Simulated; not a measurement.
# Magnetic state of FeB from several starts

A self-consistent run ends on one state, which hangs on the start. Several orders of FeB are therefore started and their energies compared.

Program: an electronic-structure code. Level of theory: PBE; plane-wave spin-polarised DFT, collinear, default PAW files, self-consistent single point. Results are calculated unless marked as measured.

## 1. Starting point

The structure is orthorhombic, space group Cmcm (No. 63). Conventional cell: a = 2.905 Å, b = 7.584 Å, c = 2.921 Å, α = 90.00°, β = 90.00°, γ = 90.00°. Fe has 7 B at 2.15 to 2.18 Å nearest. Nearest to B lie 2 B at 1.78 Å and 7 Fe at 2.15 to 2.18 Å. Farther neighbours are not listed.

## 2. Order 1, typed as ferro ++

The first start has every moment pointing the same way.

input.yaml reads:

```yaml
crystal:
  lattice:
    - [1.45245122, -3.79189529, 0.0]
    - [1.45245122, 3.79189529, 0.0]
    - [0.0, 0.0, 2.92077102]
  atoms:
    - { symbol: Fe, position: [0.85423014, 0.14576986, 0.75], spin: 2.8 }
    - { symbol: Fe, position: [0.14576986, 0.85423014, 0.25], spin: 2.8 }
    - { symbol: B, position: [0.56660974, 0.43339026, 0.75] }
    - { symbol: B, position: [0.43339026, 0.56660974, 0.25] }
magnetization:
  spin_polarized: true
kpoints:
  mp_grid: { grid: [12, 12, 12] }
hamiltonian:
  xc: pbe
scf:
  occupations: { method: fermi_dirac, width: 0.05 }
  lower_state_search: "off"
checkpoint:
  write: ground.run
  compress: false
  write_wavefunctions: false
  write_every: 100000
```

Launch:

```sh
> dft run input.yaml --threads 2 --pin off --max-ram 5120MiB --backend cpu --events-out ev --progress --plain --runs-dir out
```

Numbers of over 12 decimals in the logs are rounded to 6 here.

Log:

```text
Engine: dft, x86_64-unknown-linux-gnu
Pseudopotentials: kind: paw
Pseudopotential: Fe, paw, valence charge 16, recommended cutoff 420 eV (normal), Fe.paw
Pseudopotential: B, paw, valence charge 3, recommended cutoff 420 eV (normal), B.paw
Functional definition: PBE
  parameter kappa = 0.804
  parameter beta = 0.066725
  exchange = pbe_x(kappa = kappa, mu = beta*pi^2/3)
  correlation = pbe_c(beta = beta)
Crystal: 4 atoms, lattice volume = 32.173 Å³
Basis set: ecut = 420 eV, 621 PW (Γ)
Bands: 27, of which v1, the nominal top of the filled ones, is band 19 counted from 1 (18 counted from 0)
Symmetry: 8 space group operations
Space group: Cmcm (ITA 63), of the structure as read, at distance tolerance 3.2e-5 Å
Magnetic group: BNS 63.457 (UNI 555), of the structure as read, at distance tolerance 3.2e-5 Å
k-points: 301 of 1728
Non-local potential: Fe, projectors of the file, l = 0: 3, l = 1: 2, l = 2: 3, l = 3: 1
Non-local potential: B, projectors of the file, l = 0: 2, l = 1: 2, l = 2: 1
PAW form: soft (Blöchl's): semilocal exchange-correlation on the pseudo side does not see the compensation charge
PAW one-centre angular grid: Fe, 590 points (default); XC on 64 Gauss nodes
PAW one-centre angular grid: B, 110 points (default); XC on 64 Gauss nodes
Initial density: superposition of atomic densities (chi_scale 0.1, normalization cell)
Starting moments: Σ|m| = 5.6 μB on 2 of 4 sites
Initial wavefunctions: pseudopotential atomic-orbital guess
Functional: x = pbe(κ = 0.804, μ = 0.219515), c = pbe(β = 0.066725)
SCF iter   1: F=—  HF=-9274.864016 eV  |F-HF|=—  |Δ(HF+E_count)|=         —  Δρ=1.15e-1 (↑1.15e-1 ↓4.42e-2)  dr2=5.85e0  dr2_m=8.87e-1  M=3.979 μB ∫|m|=4.266 μB  β_m=0.30  ethr=3.10e-3  ⟨swp⟩=5.5  Hψ=59999  notcnv=0
preconditioner: auto → Kerker (q_TF=auto, 2.805 Å⁻¹)  [metal: Δε(μ)=0.001 eV  Ē_g=9.382 eV  σ=0.050 eV  W_gap=0.01  n_scr=12 (ndim 8)  ℏωp=30.7 eV  f_vac=0.000  D(μ)=2.02/eV (n_scr^D=26)]
spin=Collinear: Kerker preconditioning applied to the charge; magnetization (m = ρ↑ − ρ↓) channel mixes plain (no charge-response kernel on spin).
SCF iter   2: F=—  HF=-9274.241676 eV  |F-HF|=—  |Δ(HF+E_count)|=   6.22e-1  Δρ=5.44e-2 (↑5.44e-2 ↓3.91e-2)  dr2=6.82e-1  dr2_m=5.60e-1  M=3.791 μB ∫|m|=4.129 μB  β_m=0.30  ethr=3.10e-3  ⟨swp⟩=3.0  Hψ=31678  notcnv=0  defer=914
SCF iter   3: F=—  HF=-9274.176642 eV  |F-HF|=—  |Δ(HF+E_count)|=   6.50e-2  Δρ=3.91e-2 (↑3.91e-2 ↓3.76e-2)  dr2=1.83e-1  dr2_m=4.07e-1  M=3.650 μB ∫|m|=4.013 μB  β_m=0.30  ethr=1.79e-3  ⟨swp⟩=2.0  Hψ=20338  notcnv=0  defer=943
SCF iter   4: F=—  HF=-9274.176987 eV  |F-HF|=—  |Δ(HF+E_count)|=   3.44e-4  Δρ=3.60e-2 (↑3.16e-2 ↓3.60e-2)  dr2=1.28e-2  dr2_m=3.34e-1  M=3.502 μB ∫|m|=3.884 μB  β_m=0.30  ethr=4.82e-4  ⟨swp⟩=3.0  Hψ=30625  notcnv=0  defer=944
SCF iter   5: F=—  HF=-9274.231968 eV  |F-HF|=—  |Δ(HF+E_count)|=   5.50e-2  Δρ=3.06e-2 (↑2.50e-2 ↓3.06e-2)  dr2=1.67e-2  dr2_m=2.26e-1  M=3.425 μB ∫|m|=3.811 μB  β_m=0.30  ethr=3.38e-5  ⟨swp⟩=2.4  Hψ=24606  notcnv=0  defer=939
SCF iter   6: F=—  HF=-9274.255871 eV  |F-HF|=—  |Δ(HF+E_count)|=   2.39e-2  Δρ=2.38e-2 (↑2.38e-2 ↓2.03e-2)  dr2=4.01e-3  dr2_m=1.43e-1  M=3.385 μB ∫|m|=3.767 μB  β_m=0.30  ethr=3.38e-5  ⟨swp⟩=2.0  Hψ=25769  notcnv=0  defer=939
SCF iter   7: F=—  HF=-9274.275900 eV  |F-HF|=—  |Δ(HF+E_count)|=   2.00e-2  Δρ=1.88e-2 (↑1.88e-2 ↓1.80e-2)  dr2=2.18e-4  dr2_m=9.94e-2  M=3.333 μB ∫|m|=3.714 μB  β_m=0.30  ethr=1.06e-5  ⟨swp⟩=1.6  Hψ=21238  notcnv=0  defer=936
SCF iter   8: F=—  HF=-9274.289306 eV  |F-HF|=—  |Δ(HF+E_count)|=   1.34e-2  Δρ=1.60e-2 (↑1.60e-2 ↓1.41e-2)  dr2=1.34e-3  dr2_m=6.65e-2  M=3.299 μB ∫|m|=3.675 μB  β_m=0.30  ethr=5.74e-7  ⟨swp⟩=2.3  Hψ=30358  notcnv=0  defer=936
Mixer restart at iter 8: flushing history
spin-set hold released at iteration 8 (site moments contracting): the magnetisation degrees of freedom join the quasi-Newton model from the next iteration; the mixer history was flushed
SCF iter   9: F=—  HF=-9274.296528 eV  |F-HF|=—  |Δ(HF+E_count)|=   7.22e-3  Δρ=1.31e-2 (↑1.31e-2 ↓1.22e-2)  dr2=2.95e-4  dr2_m=4.71e-2  M=3.264 μB ∫|m|=3.636 μB  β_m=0.44  ethr=5.74e-7  ⟨swp⟩=2.0  Hψ=26240  notcnv=0  defer=936
SCF iter  10: F=—  HF=-9274.310719 eV  |F-HF|=—  |Δ(HF+E_count)|=   1.42e-2  Δρ=6.19e-3 (↑6.19e-3 ↓4.41e-3)  dr2=6.91e-4  dr2_m=8.20e-3  M=3.142 μB ∫|m|=3.494 μB  β_m=0.66  ethr=5.74e-7  ⟨swp⟩=2.7  Hψ=30464  notcnv=0  defer=936
SCF iter  11: F=—  HF=-9274.313641 eV  |F-HF|=—  |Δ(HF+E_count)|=   2.92e-3  Δρ=2.43e-3 (↑9.93e-4 ↓2.43e-3)  dr2=2.79e-3  dr2_m=2.34e-4  M=3.052 μB ∫|m|=3.385 μB  β_m=0.62  ethr=5.74e-7  ⟨swp⟩=2.5  Hψ=30572  notcnv=0  defer=938
SCF iter  12: F=—  HF=-9274.313367 eV  |F-HF|=—  |Δ(HF+E_count)|=   2.75e-4  Δρ=3.77e-4 (↑3.77e-4 ↓3.58e-4)  dr2=1.74e-5  dr2_m=2.82e-5  M=3.044 μB ∫|m|=3.370 μB  β_m=0.80  ethr=5.74e-7  ⟨swp⟩=2.1  Hψ=30581  notcnv=0  defer=930
SCF iter  13: F=—  HF=-9274.313439 eV  |F-HF|=—  |Δ(HF+E_count)|=   7.21e-5  Δρ=2.10e-4 (↑2.00e-4 ↓2.10e-4)  dr2=3.12e-5  dr2_m=1.66e-6  M=3.042 μB ∫|m|=3.364 μB  β_m=0.90  ethr=4.58e-8  ⟨swp⟩=2.2  Hψ=27908  notcnv=0  defer=940
SCF iter  14: F=—  HF=-9274.313439 eV  |F-HF|=—  |Δ(HF+E_count)|=   9.64e-8  Δρ=3.03e-5 (↑1.68e-5 ↓3.03e-5)  dr2=1.20e-7  dr2_m=1.42e-7  M=3.042 μB ∫|m|=3.364 μB  β_m=0.92  ethr=4.58e-8  ⟨swp⟩=2.3  Hψ=22337  notcnv=0  defer=940
SCF iter  15: F=—  HF=-9274.313439 eV  |F-HF|=—  |Δ(HF+E_count)|=   2.24e-7  Δρ=1.43e-5 (↑1.37e-5 ↓1.43e-5)  dr2=1.73e-7  dr2_m=4.76e-9  M=3.041 μB ∫|m|=3.363 μB  β_m=0.96  ethr=2.63e-10  ⟨swp⟩=2.9  Hψ=37409  notcnv=0
SCF iter  16: F=-9274.313439 eV  HF=-9274.313439 eV  |F-HF|=9.64e-10  |Δ(HF+E_count)|=   1.14e-8  Δρ=2.66e-6 (↑1.12e-6 ↓2.66e-6)  dr2=2.35e-9  dr2_m=2.95e-10  M=3.041 μB ∫|m|=3.363 μB  ethr=2.63e-10  ⟨swp⟩=1.1  Hψ=39430  notcnv=0
SCF 1 converged in 16 iterations: F = -9274.313439 eV  dr2 = 2.35e-9
  greatest PAW one-centre occupation: 1.001 electrons in one spin orbital (limit 2), on the Fe atom at site 1 (counted from 0), in its partial waves of l = 1
SCF converged after 16 iterations
Magnetization: 3.0412 μB (20.5206 up, 17.4794 down)
Absolute magnetization: 3.3630 μB (∫|ρ↑−ρ↓|, with the PAW one-centre terms)
Spin contamination: 0.0468 ħ² per cell (⟨S²⟩ above its minimum at these occupations)
Per-site moments (μB) at R_I (Å): [(1.532193, 0.884977), (1.532193, 0.884977), (-0.036252, 0.732516), (-0.036252, 0.732516)]
Free energy (F): -9274.313439 eV
Harris-Foulkes:  -9274.313439 eV  (|F-HF|=9.64e-10)
Internal energy: -9274.290515 eV  (E = F + TS)
E sigma→0 (E₀):  -9274.301977 eV
Entropy (-TS):   -0.022925 eV (-5.731 meV/atom)
Fermi energy:    18.408959 eV
--- Per-component energies (eV) ---
  E_band       = -384.322422
  E_kinetic    = 807.432672
  E_local      = -4535.715712  (includes V_loc(G=0)·N_el)
  E_nonlocal   = 453.275612
  E_hartree    = 1936.130515
  E_xc         = -304.025196
  E_vxc        = -385.360040  (∫ρ·V_xc dr)
  E_paw        = -2885.863593  (= ΣΔE_a)
  E_vpaw       = -596.221296  (= ΣTr[D̂ρ^β])
  E_aug_tail   = 0.001501  (compensation charges beyond the density's cutoff)
  E_ewald      = -4745.526314
  E_smearing   = -0.022925  (= −TS)
  E_closure    = 0.000000  (closes the sum)
  Σ components = -9274.313439   (vs F -9274.313439, Δ=0.00e0)
```

The job ended after 36 s (2 threads of Intel Xeon Platinum 8259CL at 2.50GHz (Skylake/Cascade Lake), shared host; peak memory 0.62 GiB; 69 s of CPU time).

The column dr2 measures how far the density is from self-consistency, as an energy; F and HF (Harris–Foulkes) agree once it is small.

Site moment by atom:

| atom | site moment (μB) |
| --- | --- |
| Fe1 | 1.53 |
| Fe2 | 1.53 |
| B3 | -0.04 |
| B4 | -0.04 |

The run ends ferromagnetic, with moments up to 1.53 μB.

## 3. Order 2, typed as antiferro +−

Opposed moments come next; the k mesh has the same density, so that energies compare.

Edit input.yaml of step 2 so:

```diff
@@ -7,3 +7,3 @@
     - { symbol: Fe, position: [0.85423014, 0.14576986, 0.75], spin: 2.8 }
-    - { symbol: Fe, position: [0.14576986, 0.85423014, 0.25], spin: 2.8 }
+    - { symbol: Fe, position: [0.14576986, 0.85423014, 0.25], spin: -2.8 }
     - { symbol: B, position: [0.56660974, 0.43339026, 0.75] }
```

Log:

```text
[...]
Crystal: 4 atoms, lattice volume = 32.173 Å³
Basis set: ecut = 420 eV, 621 PW (Γ)
Bands: 27, of which v1, the nominal top of the filled ones, is band 19 counted from 1 (18 counted from 0)
Symmetry: 4 space group operations
[...]
k-points: 301 of 1728 (time reversal used)
[...]
Starting moments: Σ|m| = 5.6 μB on 2 of 4 sites
Starting magnetic order: antiferromagnet; an inversion exchanges its spin sublattices: spin-degenerate at every k-point
[...]
SCF iter   1: F=—  HF=-9274.679897 eV  |F-HF|=—  |Δ(HF+E_count)|=         —  Δρ=9.10e-2 (↑9.10e-2 ↓9.10e-2)  dr2=5.89e0  dr2_m=1.08e0  M=-0.000 μB ∫|m|=4.127 μB  β_m=0.30  ethr=3.10e-3  ⟨swp⟩=5.3  Hψ=60579  notcnv=0  defer=128
[...]
SCF iter  18: F=-9274.180741 eV  HF=-9274.180741 eV  |F-HF|=2.40e-9  |Δ(HF+E_count)|=   1.45e-8  Δρ=4.37e-6 (↑4.37e-6 ↓4.02e-6)  dr2=5.83e-9  dr2_m=2.01e-9  M=0.000 μB ∫|m|=2.612 μB  ethr=2.63e-10  ⟨swp⟩=1.2  Hψ=42040  notcnv=0
SCF 1 converged in 18 iterations: F = -9274.180741 eV  dr2 = 5.83e-9
[...]
SCF converged after 18 iterations
Magnetization: 0.0000 μB (19.0000 up, 19.0000 down)
Absolute magnetization: 2.6132 μB (∫|ρ↑−ρ↓|, with the PAW one-centre terms)
[...]
Per-site moments (μB) at R_I (Å): [(1.190271, 0.884977), (-1.190242, 0.884977), (0.00102265, 0.732516), (-0.00102431, 0.732516)]
Free energy (F): -9274.180741 eV
[...]
Internal energy: -9274.154107 eV  (E = F + TS)
E sigma→0 (E₀):  -9274.167424 eV
Entropy (-TS):   -0.026633 eV (-6.658 meV/atom)
Fermi energy:    18.163396 eV
[...]
```

Run time: 70 s. Hardware: 2 threads; peak memory 0.75 GiB.

Site moment by atom:

| atom | site moment (μB) |
| --- | --- |
| Fe1 | 1.19 |
| Fe2 | -1.19 |
| B3 | 0.00 |
| B4 | 0.00 |

The run ends antiferromagnetic, with moments up to 1.19 μB, 33.2 meV an atom above the first run in free energy.

## 4. Order 3, typed as antiferro q=(0,1/2,1/2) +−+−

Wavevectors q are in fractions of the reciprocal vectors of the first cell as typed.

This order needs a doubled cell of 8 atoms.

input.yaml, the sections that differ from step 3:

```yaml
crystal:
  lattice:
    - [1.45245122, -3.79189529, 0.0]
    - [2.90490244, 7.58379058, 0.0]
    - [1.45245122, 3.79189529, 2.92077102]
  atoms:
    - { symbol: Fe, position: [0.85423014, 0.69788493, 0.75], spin: 2.8 }
    - { symbol: Fe, position: [0.85423014, 0.19788493, 0.75], spin: -2.8 }
    - { symbol: Fe, position: [0.14576986, 0.30211507, 0.25], spin: 2.8 }
    - { symbol: Fe, position: [0.14576986, 0.80211507, 0.25], spin: -2.8 }
    - { symbol: B, position: [0.56660974, 0.84169513, 0.75] }
    - { symbol: B, position: [0.56660974, 0.34169513, 0.75] }
    - { symbol: B, position: [0.43339026, 0.15830487, 0.25] }
    - { symbol: B, position: [0.43339026, 0.65830487, 0.25] }
kpoints:
  mp_grid: { grid: [12, 6, 12] }
# magnetization, hamiltonian, scf, checkpoint: as in step 3
```

Log:

```text
[...]
Per-site moments (μB) at R_I (Å): [(1.143697, 0.884977), (-1.143697, 0.884977), (1.143697, 0.884977), (-1.143697, 0.884977), (-0.011160, 0.732516), (0.011160, 0.732516), (-0.011160, 0.732516), (0.011160, 0.732516)]
Free energy (F): -18547.982420 eV
[...]
Internal energy: -18547.903103 eV  (E = F + TS)
E sigma→0 (E₀):  -18547.942762 eV
Entropy (-TS):   -0.079317 eV (-9.915 meV/atom)
Fermi energy:    18.206732 eV
[...]
[key lines of the parts left out:]
SCF converged after 20 iterations
Magnetization: 0.0000 μB (38.0000 up, 38.0000 down)
```

Wall time 1.7 min (2 threads); peak memory 1.7 GiB.

Site moment by atom:

| atom | site moment (μB) |
| --- | --- |
| Fe1 | 1.14 |
| Fe2 | -1.14 |
| Fe3 | 1.14 |
| Fe4 | -1.14 |
| B5 | -0.01 |
| B6 | 0.01 |
| B7 | -0.01 |
| B8 | 0.01 |

The run ends antiferromagnetic, with moments up to 1.14 μB, 80.6 meV an atom above the first run in free energy.

## 5. Start 4: antiferro q=(0,0,1/2) +−+−

The density is converged from the given moments; the state reached depends on that start.

The cell is doubled to 8 atoms to hold this order.

This run holds the same structure in another cell (b 8.121 → 4.061 Å, c 5.002 → 5.842 Å, α 35.7 → 90.0°, β 127.2 → 90.0°).

input.yaml, the sections that differ from step 4:

```yaml
crystal:
  lattice:
    - [1.45245122, -3.79189529, 0.0]
    - [1.45245122, 3.79189529, 0.0]
    - [0.0, 0.0, 5.84154204]
  atoms:
    - { symbol: Fe, position: [0.85423014, 0.14576986, 0.375], spin: 2.8 }
    - { symbol: Fe, position: [0.85423014, 0.14576986, 0.875], spin: -2.8 }
    - { symbol: Fe, position: [0.14576986, 0.85423014, 0.125], spin: 2.8 }
    - { symbol: Fe, position: [0.14576986, 0.85423014, 0.625], spin: -2.8 }
    - { symbol: B, position: [0.56660974, 0.43339026, 0.375] }
    - { symbol: B, position: [0.56660974, 0.43339026, 0.875] }
    - { symbol: B, position: [0.43339026, 0.56660974, 0.125] }
    - { symbol: B, position: [0.43339026, 0.56660974, 0.625] }
kpoints:
  mp_grid: { grid: [12, 12, 6] }
# magnetization, hamiltonian, scf, checkpoint: as in step 4
```

Log:

```text
[...]
Crystal: 8 atoms, lattice volume = 64.345 Å³
Basis set: ecut = 420 eV, 1255 PW (Γ)
Bands: 53, of which v1, the nominal top of the filled ones, is band 38 counted from 1 (37 counted from 0)
Symmetry: 4 space group operations
[...]
k-points: 242 of 864
[...]
Starting moments: Σ|m| = 11.2 μB on 4 of 8 sites
[...]
Per-site moments (μB) at R_I (Å): [(1.130713, 0.884977), (-1.130713, 0.884977), (1.130713, 0.884977), (-1.130713, 0.884977), (-0.014770, 0.732516), (0.014770, 0.732516), (-0.014770, 0.732516), (0.014770, 0.732516)]
Free energy (F): -18548.160096 eV
[...]
Internal energy: -18548.075796 eV  (E = F + TS)
E sigma→0 (E₀):  -18548.117946 eV
Entropy (-TS):   -0.084301 eV (-10.538 meV/atom)
Fermi energy:    18.195712 eV
[...]
[key lines of the parts left out:]
SCF converged after 20 iterations
Magnetization: 0.0000 μB (38.0000 up, 38.0000 down)
```

Run time: 47 s. Hardware: 2 threads; peak memory 1.1 GiB; 92 s of CPU time.

The run ends antiferromagnetic, with moments up to 1.13 μB, 58.3 meV an atom above the first run in free energy.

(Part 1 of 2 ends here.)

[Logs and program files are shortened in this print: banners, set-up blocks, solver, clock and traceback lines can be left out without a mark of their own.]

[Logs are printed without paths, hosts, clocks, repeated set-up lines and the standing remarks that a program may print on its own settings, such as how far it seeks lower states.]

[Hosts, paths, dates, database ids (printed as entryN), source tags and the programs' standing remarks are cut or masked in the printed files.]

[Where a cell is said to come from a database of computed structures, the database is the Materials Project.]
